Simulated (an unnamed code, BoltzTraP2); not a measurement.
# Carriers in N, part 2 of 4

Wanted: the gap, valleys, effective masses and constant-relaxation-time transport of N.

unnamed code; DFT LDA, scalar-relativistic, plane waves, PAW.

So far, gap on the ground-state mesh (eV): step 2 (a first look on a coarse mesh) 6.75; step 3 (relaxing cell and atoms, k-mesh 6×6×4) 6.26.

## 4. Relaxation

Gaps and masses hang on the geometry, which is therefore relaxed at this level first.

Input file input.yaml:

```yaml
crystal:
  lattice:
    - [3.7619370603, 0.0, 0.0]
    - [0.0, 3.7619370603, 0.0]
    - [0.0, 0.0, 4.9698683182]
  atoms:
    - { symbol: "N", position: [0.8972156458, 0.8972156458, 0.0] }
    - { symbol: "N", position: [0.6027843542, 0.3972156458, 0.5] }
    - { symbol: "N", position: [0.1027843542, 0.1027843542, 0.0] }
    - { symbol: "N", position: [0.3972156458, 0.6027843542, 0.5] }
kpoints:
  mp_grid: { grid: [6, 6, 6] }
hamiltonian:
  xc: lda
scf:
  occupations: { method: gaussian, width: 0.02 }
output:
  forces: true
  stress: true
  eigenvalues: true
  write_density: true
  write_potential: true
  elf: true
  volumetric_format: npy
relax:
  adjacent_minimum: "off"
  f_tol: 0.005
  max_steps: 80
  cell: { stress_tol: 0.05 }
```

Launch:

```sh
$ dft run input.yaml --threads 2 --pin off --max-ram 5120MiB --backend cpu --events-out ev --progress --plain --runs-dir out
```

Numbers of over 12 decimals in the logs are rounded to 6 here.

Log:

```text
[...]
Crystal: 4 atoms, lattice volume = 70.334 Å³
Basis set: ecut = 420 eV, 1393 PW (Γ)
Bands: 14, of which v1, the nominal top of the filled ones, is band 10 counted from 1 (9 counted from 0)
Symmetry: 16 space group operations
[...]
k-points: 40 of 216
[...]
SCF iter   1: F=—  HF=-1494.578887 eV  |F-HF|=—  |Δ(HF+E_count)|=         —  Δρ=8.37e-3  dr2=4.52e-2  ethr=1.77e-3  ⟨swp⟩=5.3  Hψ=3092  notcnv=0
[...]
SCF iter   6: F=-1494.565584 eV  HF=-1494.565584 eV  |F-HF|=5.39e-11  |Δ(HF+E_count)|=   2.54e-8  Δρ=5.75e-7  dr2=1.01e-10  ethr=1.26e-10  ⟨swp⟩=5.9  Hψ=3329  notcnv=0
SCF 1 converged in 6 iterations: F = -1494.565584 eV  dr2 = 1.01e-10
[...]
relax step   1: F+E_penalty+E_count = -1494.56558406 eV  Δ(F+E_penalty+E_count) = +0.000e0 eV  max|allowed force component| = 8.061e-3 eV/Å  Δτ_max = 0.0000 Å  P = -0.165 GPa  Ω = 70.334 Å³  (6 SCF iters, dr2 threshold 1.00e-7 eV, accepted)
Crystal: 4 atoms, lattice volume = 69.562 Å³
Basis set: ecut = 420 eV, 1353 PW (Γ)
[...]
SCF iter   4: F=-1494.569203 eV  HF=-1494.569203 eV  |F-HF|=1.61e-9  |Δ(HF+E_count)|=   4.21e-7  Δρ=1.09e-5  dr2=1.50e-8  ethr=3.43e-10  ⟨swp⟩=6.9  Hψ=3773  notcnv=0
SCF 2 converged in 4 iterations: F = -1494.569203 eV  dr2 = 1.50e-8
relax step   2: F+E_penalty+E_count = -1494.56920324 eV  Δ(F+E_penalty+E_count) = -3.619e-3 eV  max|allowed force component| = 1.493e-3 eV/Å  Δτ_max = 0.0018 Å  P = -0.021 GPa  Ω = 69.562 Å³  energy of the carried Pulay correction = +3.201e-3 eV  (4 SCF iters, dr2 threshold 6.85e-8 eV, accepted)
[...]
SCF iter   4: F=-1494.566149 eV  HF=-1494.566149 eV  |F-HF|=1.43e-11  |Δ(HF+E_count)|=   2.36e-9  Δρ=4.39e-7  dr2=3.06e-11  ethr=1.00e-12  ⟨swp⟩=5.0  Hψ=3179  notcnv=0
SCF 3 converged in 4 iterations: F = -1494.566149 eV  dr2 = 3.06e-11
relax step   3: F+E_penalty+E_count = -1494.56614892 eV  Δ(F+E_penalty+E_count) = +3.054e-3 eV  max|allowed force component| = 8.785e-4 eV/Å  Δτ_max = 0.0000 Å  P = -0.086 GPa  Ω = 69.562 Å³  stress off target by 1.05e-1 GPa  SCF on the basis re-selected at this cell (its energy is not comparable with the rows above)  (4 SCF iters)
[...]
relax step   4: F+E_penalty+E_count = -1494.56855747 eV  Δ(F+E_penalty+E_count) = -2.409e-3 eV  max|allowed force component| = 8.916e-4 eV/Å  Δτ_max = 0.0017 Å  P = -0.020 GPa  Ω = 69.021 Å³  energy of the carried Pulay correction = +2.202e-3 eV  (4 SCF iters, dr2 threshold 2.76e-8 eV, accepted)
[...]
relax step   5: F+E_penalty+E_count = -1494.56940112 eV  Δ(F+E_penalty+E_count) = -8.437e-4 eV  max|allowed force component| = 4.330e-4 eV/Å  Δτ_max = 0.0009 Å  P = +0.004 GPa  Ω = 68.811 Å³  energy of the carried Pulay correction = +3.014e-3 eV  (6 SCF iters, accepted)
[...]
relax step   6: F+E_penalty+E_count = -1494.56946470 eV  Δ(F+E_penalty+E_count) = -6.359e-5 eV  max|allowed force component| = 6.583e-5 eV/Å  Δτ_max = 0.0003 Å  P = +0.005 GPa  Ω = 68.791 Å³  energy of the carried Pulay correction = +3.071e-3 eV  (5 SCF iters, accepted)
[...]
SCF iter   4: F=-1494.566698 eV  HF=-1494.566698 eV  |F-HF|=9.55e-12  |Δ(HF+E_count)|=   1.11e-9  Δρ=3.55e-7  dr2=2.02e-11  ethr=1.00e-12  ⟨swp⟩=5.0  Hψ=3179  notcnv=0
SCF 7 converged in 4 iterations: F = -1494.566698 eV  dr2 = 2.02e-11
relax step   7: F+E_penalty+E_count = -1494.56669817 eV  Δ(F+E_penalty+E_count) = +2.767e-3 eV  max|allowed force component| = 8.506e-4 eV/Å  Δτ_max = 0.0000 Å  P = -0.031 GPa  Ω = 68.791 Å³  stress off target by 4.92e-2 GPa  SCF on the basis re-selected at this cell (its energy is not comparable with the rows above)  (4 SCF iters)
[...]
SCF converged after 4 iterations
Free energy (F): -1494.566698 eV
[...]
Internal energy: -1494.566698 eV  (E = F + TS)
E sigma→0 (E₀):  -1494.566698 eV
Fermi energy:    -1.072128 eV
[...]
--- Forces (eV/Å), atoms counted from 1 ---
  atom   1  N      0.00085061     0.00085061     0.00000000
  atom   2  N     -0.00085061     0.00085061     0.00000000
  atom   3  N     -0.00085061    -0.00085061     0.00000000
  atom   4  N      0.00085061    -0.00085061     0.00000000
  max |Σ_I F_I| component: 0.00e0 eV/Å
--- Stress (GPa, compression-positive) ---
       -0.049204       0.000000       0.000000
        0.000000      -0.049204       0.000000
        0.000000       0.000000       0.004685
  P = ⅓ Tr σ = -0.0312 GPa (-0.312 kbar)
--- Band table (eV; the first three rows and the last of 40) ---
  k-point 0: bands = [... 6 lower, -5.7225, -5.7225, -5.6000, -4.6047, 2.0230, 3.3284, 3.9389, 3.9389]
  k-point 1: bands = [... 6 lower, -5.7360, -5.7360, -5.3583, -4.6172, 2.0985, 3.2261, 3.9390, 3.9390]
  k-point 2: bands = [... 6 lower, -5.7633, -5.7633, -5.0476, -4.6745, 2.3116, 2.9595, 3.9366, 3.9366]
  k-point 39: bands = [... 6 lower, -6.1466, -6.1466, -4.1673, -4.1673, 3.3321, 3.3321, 4.8268, 4.8268]
--- Relaxed structure (5 steps of the walk, 5 accepted, 2 SCFs on fresh bases) ---
[...]
cell:  # Å, volume = 68.7907 Å³
    - [3.729989, 0, 0.0]
    - [0, 3.729989, 0.0]
    - [0.0, 0.0, 4.944411]
  atoms:
    - { symbol: N, position: [0.896344, 0.896344, 0.0] }
    - { symbol: N, position: [0.603656, 0.396344, 0.5] }
    - { symbol: N, position: [0.103656, 0.103656, 0.0] }
    - { symbol: N, position: [0.396344, 0.603656, 0.5] }
```

It took 7.5 s on 2 threads of Arm Neoverse V2, shared host; peak memory 0.33 GiB; 14 s of CPU time.

The steps of the relaxation:

```
step  energy less that of the first step (eV)  largest force component (eV/Å)  pressure (GPa)  volume (Å³)
   1                                   0.0000                          0.0081           -0.17        70.33
   2                                  -0.0036                          0.0015           -0.02        69.56
  3*                                  -0.0006                          0.0009           -0.09        69.56
   4                                  -0.0030                          0.0009           -0.02        69.02
   5                                  -0.0038                          0.0004            0.00        68.81
   6                                  -0.0039                          0.0001            0.00        68.79
  7*                                  -0.0011                          0.0009           -0.03        68.79
```

Relaxation steps marked * repeat the geometry before them on a plane-wave basis chosen anew for their cell, so energy and pressure can jump there.

The run keeps the 16 symmetry operations that it works with, so distortions that break them were not tested.

```
conventional cell, symmetrised  before  after  change
                         a (Å)   3.762  3.730  -0.8 %
                         b (Å)   3.762  3.730  -0.8 %
                         c (Å)   4.970  4.944  -0.5 %
              volume (Å³/atom)   17.58  17.20  -2.2 %
```

Final coordinates:

```xyz
4
Lattice="3.7300 0.0000 0.0000 0.0000 3.7300 0.0000 0.0000 0.0000 4.9444" Properties=species:S:1:pos:R:3 pbc="T T T"
N     3.3434    3.3434    0.0000
N     2.2516    1.4784    2.4722
N     0.3866    0.3866    0.0000
N     1.4784    2.2516    2.4722
```

This step gave:

```yaml
free_energy: -1494.5667 eV
pressure: -0.03124 GPa
energy_per_atom: -373.6417 eV
volume_per_atom: 17.20 Å³
gap_on_the_ground_state_mesh: 6.190 eV
direct_gap_on_the_ground_state_mesh: 6.628 eV
```

Valence density in the ab plane at fractional z = 0.000, with atoms of N within 0.2 Å of it. It is the smooth field of the valence electrons, not physical close to the nuclei.

Ten even steps from '_' (0.0 e/Å³) to '@' (4.6 e/Å³), each cell a mean:
```
%%++--..____________::++##@@
++--..______________::**%%##
--..________________..++**++
..____________________..::::
____________________________
____________________________
____________________________
____________________________
____________________________
..::::..____________________
--++++--..________________..
**##%%++::______________..--
%%%%##++::____________..--++
@@%%**--..__________..--++%%
```
Columns run along a (3.7 Å), rows up along b (3.7 Å). Atoms in or near the plane, at fractional coordinates: N at (0.90, 0.90), N at (0.10, 0.10).

ELF in the ab plane at fractional z = 0.000, with atoms of N within 0.2 Å of it. It is the smooth field of the valence electrons, not physical close to the nuclei.

Ten even steps from '_' (0.00) to '@' (0.96), each cell a mean:
```
##%%####**==____==%%@@##::::
**####++==..____**@@@@%%==::
####++==::____..**@@@@@@%%##
%%**==::________++@@@@@@@@@@
**==::__________--##@@@@@@%%
::..______________--++****==
______________________..____
..--====--..________________
**%%@@@@%%**..__________..==
%%@@@@@@@@%%--________::==**
##%%@@@@@@@@==______::==++##
++--**@@@@@@==____::==++####
++..--%%@@%%--__..==**####%%
%%++++##%%**..__::**%%##**##
```
Columns run along a (3.7 Å), rows up along b (3.7 Å). Atoms in or near the plane, at fractional coordinates: N at (0.90, 0.90), N at (0.10, 0.10).

Electrostatic potential energy in the ab plane at fractional z = 0.000, with atoms of N within 0.2 Å of it. With pseudopotentials it is smooth inside the atoms' cores, unlike the true potential.

Ten even steps from '_' (-68 eV) to '@' (6 eV), each cell a mean:
```
::==**%%@@@@@@@@@@@@##::____
--**%%@@@@@@@@@@@@@@##::____
++%%@@@@@@@@@@@@@@@@%%++::::
%%@@@@@@@@@@@@@@@@@@@@%%####
@@@@@@@@@@@@@@@@@@@@@@@@@@@@
@@@@@@@@@@@@@@@@@@@@@@@@@@@@
@@@@@@@@@@@@@@@@@@@@@@@@@@@@
@@@@@@@@@@@@@@@@@@@@@@@@@@@@
@@@@@@@@@@@@@@@@@@@@@@@@@@@@
%%##%%@@@@@@@@@@@@@@@@@@@@@@
++--==##@@@@@@@@@@@@@@@@@@%%
::____==%%@@@@@@@@@@@@@@%%**
..____--##@@@@@@@@@@@@%%**==
....::++%%@@@@@@@@@@%%++--::
```
Columns run along a (3.7 Å; values clipped at the 3rd and 97th percentile), rows up along b (3.7 Å). Atoms in or near the plane, at fractional coordinates: N at (0.90, 0.90), N at (0.10, 0.10).

## 5. Tight relaxation

The runs that follow take small differences, which need a base closer to rest than an ordinary relaxation gives.

Input file input.yaml:

```yaml
crystal:
  lattice:
    - [3.729988678, 0.0, 0.0]
    - [0.0, 3.729988678, 0.0]
    - [0.0, 0.0, 4.9444108589]
  atoms:
    - { symbol: "N", position: [0.8963441901, 0.8963441901, 0.0] }
    - { symbol: "N", position: [0.6036558099, 0.3963441901, 0.5] }
    - { symbol: "N", position: [0.1036558099, 0.1036558099, 0.0] }
    - { symbol: "N", position: [0.3963441901, 0.6036558099, 0.5] }
kpoints:
  mp_grid: { grid: [6, 6, 6] }
hamiltonian:
  xc: lda
scf:
  occupations: { method: fixed }
output:
  forces: true
  stress: true
  eigenvalues: true
relax:
  adjacent_minimum: "off"
  f_tol: 0.001
  max_steps: 60
  cell: { stress_tol: 0.01 }
```

Log:

```text
[...]
Crystal: 4 atoms, lattice volume = 68.791 Å³
Basis set: ecut = 420 eV, 1337 PW (Γ)
Bands: 14, of which v1, the nominal top of the filled ones, is band 10 counted from 1 (9 counted from 0)
Symmetry: 16 space group operations
[...]
k-points: 40 of 216
[...]
--- Relaxed structure (8 steps of the walk, 8 accepted, 3 SCFs on fresh bases) ---
[...]
cell:  # Å, volume = 68.4513 Å³
    - [3.714975, 0, 0.0]
    - [0, 3.714975, 0.0]
    - [0.0, 0.0, 4.959866]
  atoms:
    - { symbol: N, position: [0.895926, 0.895926, 0.0] }
    - { symbol: N, position: [0.604074, 0.395926, 0.5] }
    - { symbol: N, position: [0.104074, 0.104074, 0.0] }
    - { symbol: N, position: [0.395926, 0.604074, 0.5] }
[key lines of the parts left out:]
SCF converged after 4 iterations
Free energy (F): -1494.566680 eV
Fermi energy:    -4.129056 eV
P = ⅓ Tr σ = -0.0030 GPa (-0.030 kbar)
```

Wall time 9.9 s (2 threads); peak memory 0.31 GiB.

Step by step:

```
step  energy less that of the first step (eV)  largest force component (eV/Å)  pressure (GPa)  volume (Å³)
   1                                   0.0000                          0.0008           -0.03        68.79
   2                                  -0.0006                          0.0004            0.00        68.64
   3                                  -0.0008                          0.0000            0.01        68.59
   4                                  -0.0007                          0.0039            0.01        68.62
   5                                  -0.0007                          0.0033           -0.01        68.61
   6                                  -0.0007                          0.0000            0.00        68.61
  7*                                   0.0002                          0.0006           -0.02        68.61
   8                                  -0.0002                          0.0004           -0.01        68.52
  9*                                   0.0001                          0.0002           -0.01        68.52
  10                                  -0.0002                          0.0002            0.00        68.45
 11*                                   0.0000                          0.0001            0.00        68.45
```

Relaxation steps marked * repeat the geometry before them on a plane-wave basis chosen anew for their cell, so energy and pressure can jump there.

The run keeps the 16 symmetry operations that it works with, so distortions that break them were not tested.

```
conventional cell, symmetrised  before  after  change
                         a (Å)   3.730  3.715  -0.4 %
                         b (Å)   3.730  3.715  -0.4 %
                         c (Å)   4.944  4.960  +0.3 %
              volume (Å³/atom)   17.20  17.11  -0.5 %
```

Final coordinates:

```xyz
4
Lattice="3.7150 0.0000 0.0000 0.0000 3.7150 0.0000 0.0000 0.0000 4.9599" Properties=species:S:1:pos:R:3 pbc="T T T"
N     3.3283    3.3283    0.0000
N     2.2441    1.4709    2.4799
N     0.3866    0.3866    0.0000
N     1.4709    2.2441    2.4799
```

Numbers from this step:

| Property | Result |
| --- | --- |
| pressure | -0.003045 GPa |
| volume per atom | 17.11 Å³ |
| gap on the ground-state mesh | 6.173 eV |
| direct gap on the ground-state mesh | 6.636 eV |

The cell shrank by 0.5 % in volume.

## 6. Band mesh and path

Transport needs the bands over the whole zone. They are solved at fixed density on 16×16×12 points, with empty bands.

Input file input.yaml:

```yaml
crystal:
  lattice:
    - [3.7149753641, 0.0, 0.0]
    - [0.0, 3.7149753641, 0.0]
    - [0.0, 0.0, 4.959865519]
  atoms:
    - { symbol: "N", position: [0.8959259752, 0.8959259752, 0.0] }
    - { symbol: "N", position: [0.6040740248, 0.3959259752, 0.5] }
    - { symbol: "N", position: [0.1040740248, 0.1040740248, 0.0] }
    - { symbol: "N", position: [0.3959259752, 0.6040740248, 0.5] }
kpoints:
  mp_grid: { grid: [6, 6, 6] }
  band_path:
    path:
      - [[0.0, 0.0, 0.0], [0.0, 0.5, 0.0], [0.5, 0.5, 0.0], [0.0, 0.0, 0.0], [0.0, 0.0, 0.5], [0.0, 0.5, 0.5], [0.5, 0.5, 0.5], [0.0, 0.0, 0.5]]
      - [[0.0, 0.5, 0.0], [0.0, 0.5, 0.5]]
      - [[0.5, 0.5, 0.0], [0.5, 0.5, 0.5]]
    npoints: 8
hamiltonian:
  xc: lda
scf:
  occupations: { method: gaussian, width: 0.01 }
  n_extra_bands: 10
output:
  eigenvalues: true
  boltztrap: { nscf_kmesh: [16, 16, 12] }
checkpoint:
  read: start.run
  write: ck
  compress: false
  write_wavefunctions: false
  write_every: 100000
```

Log:

```text
[...]
Crystal: 4 atoms, lattice volume = 68.451 Å³
Basis set: ecut = 420 eV, 1337 PW (Γ)
Bands: 20, of which v1, the nominal top of the filled ones, is band 10 counted from 1 (9 counted from 0)
Symmetry: 16 space group operations
[...]
k-points: 40 of 216
[...]
SCF iter   1: F=—  HF=-1494.566680 eV  |F-HF|=—  |Δ(HF+E_count)|=         —  Δρ=2.32e-7  dr2=9.57e-12  ethr=1.61e-8  ⟨swp⟩=3.2  Hψ=6461  notcnv=0
eigensolver tolerance schedule: the retry pair's looser diagonalisation over-reported the residual by 336747.23 of it (diagonalisation noise at an unbounded share of the residual, at the tolerance the schedule requests for it); recorded, not acted on — ethr = c·dr2/N_el stays at c = 1.0e-1
[...]
SCF iter   2: F=-1494.566680 eV  HF=-1494.566680 eV  |F-HF|=1.59e-12  |Δ(HF+E_count)|=   1.81e-9  Δρ=7.81e-8  dr2=1.43e-12  ethr=1.00e-12  ⟨swp⟩=5.1  Hψ=2464  notcnv=0
SCF 1 converged in 2 iterations: F = -1494.566680 eV  dr2 = 1.43e-12
[...]
NSCF: frozen V_eff on 75 k-points
[...]
SCF converged after 2 iterations
Free energy (F): -1494.566680 eV
[...]
Internal energy: -1494.566680 eV  (E = F + TS)
E sigma→0 (E₀):  -1494.566680 eV
Fermi energy:    -1.042638 eV
[...]
--- Band table (eV; the first three rows and the last of 40) ---
  k-point 0: bands = [... 6 lower, -5.6832, -5.6832, -5.5677, -4.5927, 2.0438, 3.3343, 3.9750, 3.9750, ... 6 higher]
  k-point 1: bands = [... 6 lower, -5.6964, -5.6964, -5.3319, -4.6043, 2.1185, 3.2335, 3.9751, 3.9751, ... 6 higher]
  k-point 2: bands = [... 6 lower, -5.7233, -5.7233, -5.0251, -4.6590, 2.3296, 2.9699, 3.9742, 3.9742, ... 6 higher]
  k-point 39: bands = [... 6 lower, -6.1142, -6.1142, -4.1291, -4.1291, 3.3573, 3.3573, 4.8802, 4.8802, ... 6 higher]
```

It took 7.4 s on 2 threads; peak memory 0.4 GiB; 15 s of CPU time.

Electronic bands along the path, in eV, zero at the Fermi level of the run; v1 is the highest filled band, c1 the lowest empty one:

```
    point     v4     v3     v2     v1    c1    c2    c3    c4
        Γ  -4.64  -4.64  -4.53  -3.55  3.09  4.38  5.02  5.02
  halfway  -4.78  -4.67  -3.96  -3.42  3.76  4.70  4.83  4.87
        X  -4.99  -4.99  -3.49  -3.49  4.69  4.69  4.73  4.73
  halfway  -5.04  -5.04  -3.28  -3.28  4.46  4.46  5.29  5.29
        M  -4.98  -4.98  -3.18  -3.18  4.25  4.25  5.92  5.92
  halfway  -5.00  -4.76  -3.59  -3.27  4.39  4.62  4.70  5.11
        Γ  -4.64  -4.64  -4.53  -3.55  3.09  4.38  5.02  5.02
  halfway  -4.67  -4.67  -4.13  -3.58  3.25  4.16  5.02  5.02
        Z  -4.69  -4.69  -3.75  -3.75  3.68  3.68  5.02  5.02
  halfway  -4.73  -4.73  -3.66  -3.66  4.06  4.06  4.92  4.92
        R  -4.71  -4.71  -3.64  -3.64  4.16  4.16  5.15  5.15
  halfway  -4.87  -4.87  -3.29  -3.29  4.35  4.35  5.44  5.44
        A  -5.07  -5.07  -3.09  -3.09  4.40  4.40  5.92  5.92
  halfway  -4.95  -4.71  -3.49  -3.37  4.27  4.53  4.76  5.18
        Z  -4.69  -4.69  -3.75  -3.75  3.68  3.68  5.02  5.02
jump to X  -4.99  -4.99  -3.49  -3.49  4.69  4.69  4.73  4.73
  halfway  -4.84  -4.84  -3.56  -3.56  4.33  4.33  5.04  5.04
        R  -4.71  -4.71  -3.64  -3.64  4.16  4.16  5.15  5.15
jump to M  -4.98  -4.98  -3.18  -3.18  4.25  4.25  5.92  5.92
  halfway  -5.03  -5.03  -3.13  -3.13  4.32  4.32  5.92  5.92
        A  -5.07  -5.07  -3.09  -3.09  4.40  4.40  5.92  5.92
```

The electronic bands as a text plot (rows in eV, shown from -5.6 to 4.7 only):

```
    4.5 |+++ +++++++   +++ +++++            +++++++++   ++    +++
    4.1 |   +       +++   +     ++   +++++++       +++    ++++
    3.7 |  +               +     ++++                 ++
    3.2 |++                 +++++
    2.8 |
    2.4 |
    1.9 |
    1.5 |
    1.1 |
    0.6 |
    0.2 |
   -0.2 |
   -0.6 |
   -1.1 |
   -1.5 |
   -1.9 |
   -2.4 |
   -2.8 |
   -3.2 |   *** ***********                *********         ****
   -3.7 |*******         ******************        **********
   -4.1 |  *               *    **
   -4.5 |***              ****************         *****    *
   -4.9 |***********************        **************  *********
   -5.4 |         *********     ********  *********  ***     ****
         Γ     X     M        Γ   Z     R      A      Z|X  R|M  A
```

On this path the gap is indirect, 6.17 eV, with the valence top at A and the conduction bottom at Γ. The least direct gap is 6.64 eV.

(Continued in part 3 of 4.)

[Launcher and loader lines and one remark on files are left out of these logs.]

[Logs are printed without paths, hosts, clocks, repeated set-up lines and the standing remarks that a program may print on its own settings, such as how far it seeks lower states.]

[Hosts, paths, dates, database ids (printed as entryN), source tags and the programs' standing remarks are cut or masked in the printed files.]
